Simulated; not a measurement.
Records of electronic-structure calculations.

## ThTi2O6 (C2/m) (108 atoms): geometry optimisation

The cell holds 108 atoms: 12 Th, 24 Ti and 72 O. Cell: a = 9.822 Å, b = 11.472 Å, c = 14.072 Å, α = 90.0°, β = 118.8°, γ = 90.0°. It derives from ThTi2O6 (C2/m), repeated 1×3×2. ThTi2O6, space group C2/m, structure from the Crystallography Open Database, 1 x 3 x 2 conventional cells; every coordinate displaced by a Gaussian of 0.02 A; then relaxed.

```yaml
method: Kohn-Sham DFT, PBE, norm-conserving pseudopotentials, plane waves
program: unnamed code
settings_of_one_run: cutoff 1142.88 eV, 1×1×1 k-mesh, Fermi-Dirac occupations, smearing width 0.025 eV, threads 4, repeats 1×1×1, PAW set nc
cost: 3 runs, 10 min in all on 4 threads of Intel Xeon Platinum 8259CL at 2.50GHz (Skylake/Cascade Lake), shared host (the runs of this entry)
notes: One k-point samples the zone, so gaps and level spacings can miss the band edges. No spin–orbit coupling is included, so levels derived from the heavy atoms are approximate.
energy_change_in_the_relaxation: -45.74 meV/atom
r_m_s_displacement: 0.092 Å
largest_displacement: 0.226 Å
free_energy_per_atom: -1185.2998 eV/atom
density: 6.08 g/cm³
pressure: 2.76 GPa
r_m_s_force_component: 0.00144 eV/Å
spacing_of_highest_filled_and_lowest_empty_level: 3.106 eV
wall_time_of_the_3_dft_runs: 10 min
```

Relaxation lowers the energy by 45.7 meV/atom and moves atoms by 0.092 Å r.m.s.; the r.m.s. force component goes from 0.84 to 0.0014 eV/Å. By the final cutoffs no bond was broken or made. From the first step to the last the energy fell by 4.940 eV, and the largest move was 0.23 Å (O9).

[Logs are printed without paths, hosts, clocks, repeated set-up lines and the standing remarks that a program may print on its own settings, such as how far it seeks lower states.]

[Hosts, paths, dates, database ids (printed as entryN), source tags and the programs' standing remarks are cut or masked in the printed files.]
